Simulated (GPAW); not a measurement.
The P K edge of atom 7 in Ag3PO4 (P-43n), with 4 O at 1.55 Å (tetrahedral, site symmetry 23), was computed in 2 ways: excited-electron core hole (neutral cell) and half core hole. Program and functional: GPAW, LDA, Gaussian full width 0.9 eV up to 4 eV, rising linearly to 3.5 eV at 25 eV; cells of 32 atoms.

Each run is counted from its own lowest empty level or Fermi level and scaled to a mean of 1 over its first 20 eV.

```csv
E (eV),run 1,run 2
-2.0,0.00,0.00
-1.0,0.00,0.00
0.0,0.02,0.00
1.0,0.14,0.02
2.0,0.45,0.10
3.0,0.82,0.25
4.0,4.78,0.25
5.0,2.96,0.93
6.0,0.96,2.87
7.0,0.82,3.21
8.0,0.53,2.11
9.0,0.63,1.20
10.0,0.59,1.00
11.0,0.43,0.85
12.0,0.48,0.61
13.0,0.70,0.60
14.0,0.74,0.78
15.0,0.75,0.84
16.0,0.88,0.84
17.0,0.94,0.92
18.0,0.96,0.98
19.0,1.08,1.02
20.0,1.13,1.14
21.0,0.96,1.32
22.0,0.71,1.37
23.0,0.54,1.21
24.0,0.47,0.98
25.0,0.43,0.81
26.0,0.39,0.71
27.0,0.36,0.64
28.0,0.33,0.59
29.0,0.31,0.55
30.0,0.30,0.50
31.0,0.33,0.47
32.0,0.39,0.47
```

**Question.** Which run is which?

Run 1: excited-electron core hole (neutral cell) (area from −2 to 6 eV 9.4, main maxima 4.2 eV (5.21), 9.4 eV (0.66) and 19.8 eV (1.14)). Run 2: half core hole (area from −2 to 6 eV 2.9, main maxima 3.5 eV (0.30), 6.6 eV (3.47) and 21.7 eV (1.38)). 

Measured cost of the runs behind these results (GPAW, LDA, Ag3PO4, cutoff 500 eV), all on 4 MPI ranks of Arm Neoverse V2, shared host:

| run | atoms | k-mesh | spectrum's k-mesh | empty bands | core hole | wall time |
| --- | --- | --- | --- | --- | --- | --- |
| SCF | 16 | 4×4×4 | – | – | – | 39 s |
| core-level spectrum | 32 | 3×3×3 | 4×4×4 | 262 | XCH | 9.1 min |
| core-level spectrum | 32 | 3×3×3 | 4×4×4 | 262 | HCH | 9.1 min |

[Banner, clock and machine lines of the logs are left out without a mark of their own.]

[Logs are printed without paths, hosts, clocks, repeated set-up lines and the standing remarks that a program may print on its own settings, such as how far it seeks lower states.]

[Hosts, paths, dates, database ids (printed as entryN), source tags and the programs' standing remarks are cut or masked in the printed files.]

[Lists of maxima count a maximum above −3 eV only where it reaches 4 % of the highest in the window and stands out from its surroundings by 2 % of it (1.5 % where it reaches 55 %); shoulders and weaker maxima are passed over, and of the rest the first, up to two pre-edge ones and the few strongest are named.]
